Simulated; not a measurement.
Consider SnSb (Stistaite, Fm-3m), space group Fm-3m.

Symmetry: Fm-3m, No. 225, cubic system. Conventional cell: a = 6.107 Å, b = 6.107 Å, c = 6.107 Å, α = 90.00°, β = 90.00°, γ = 90.00°. Sn has 6 Sb at 3.05 Å nearest. Nearest to Sb lie 6 Sn at 3.05 Å. Farther neighbours are not listed.

```xyz
2
Lattice="2.1593 1.2466 3.5261 -2.1593 1.2466 3.5261 0.0000 -2.4933 3.5261" Properties=species:S:1:pos:R:3 pbc="T T T"
Sn    0.0000    0.0000    0.0000
Sb    0.0000    0.0000    5.2891
```

Method: DFT HSE06, scalar-relativistic, plane waves, PAW; PAW set soft_1. Run with cutoff 420 eV, 6×6×6 k-mesh, 1×1×1 supercell, Methfessel-Paxton occupations, smearing width 0.2 eV, PAW set soft 1. The relaxed cell left the space group of the starting entry, even within 0.1 Å, so it may not be the phase that the entry, or a measurement on it, describes. With no gap, or one that is small against the smearing, the frequencies hang on the k mesh and the smearing, most of all near Kohn anomalies. The phonon runs are without spin polarisation, although the cell has an odd electron count. Spin-orbit coupling is left out, which can matter for the heavy elements here.

Patterns of degenerate modes are one choice out of their space.

The database entry behind the starting cell is an old determination (1935), so it need not match the best structure at ambient conditions.

In doubt: masses and optical values from hybrid runs of this build are listed as unsure, which would bear on masses and optical spectra.

Question: What does the calculation give for the vibrational modes at Γ?

2 atoms give 6 modes, of which three are translations at zero and 3 are optical. In the optical mode the centre of mass rests, so Sn takes the share M(Sb)/(M(Sn) + M(Sb)) = 51 % of the kinetic energy. The highest mode in this list at Γ, 85.5 cm⁻¹, has its largest share on Sn (51 % of the kinetic energy).

Modes at Γ, with each element's share of the kinetic energy:

```csv
mode,frequency (cm⁻¹),symmetry,Sn %,Sb %
1,0.0,acoustic,49,51
2,0.0,acoustic,49,51
3,0.0,acoustic,49,51
4,85.5,T1u,51,49
5,85.5,T1u,51,49
6,85.5,T1u,51,49
```

Displacements in mode 6 (85.5 cm⁻¹), the largest set to 1:
```
Sn1  0.00  1.00  0.00
Sb2  0.00 -0.97  0.00
```

Measured cost: 37 s on 4 threads of Arm Neoverse V2, shared host (finite-displacement phonons, HSE06, SnSb, 2 atoms, k-mesh 6×6×6, cutoff 420 eV, supercell 1×1×1).

[Logs are printed without paths, hosts, clocks, repeated set-up lines and the standing remarks that a program may print on its own settings, such as how far it seeks lower states.]

[Hosts, paths, dates, database ids (printed as entryN), source tags and the programs' standing remarks are cut or masked in the printed files.]
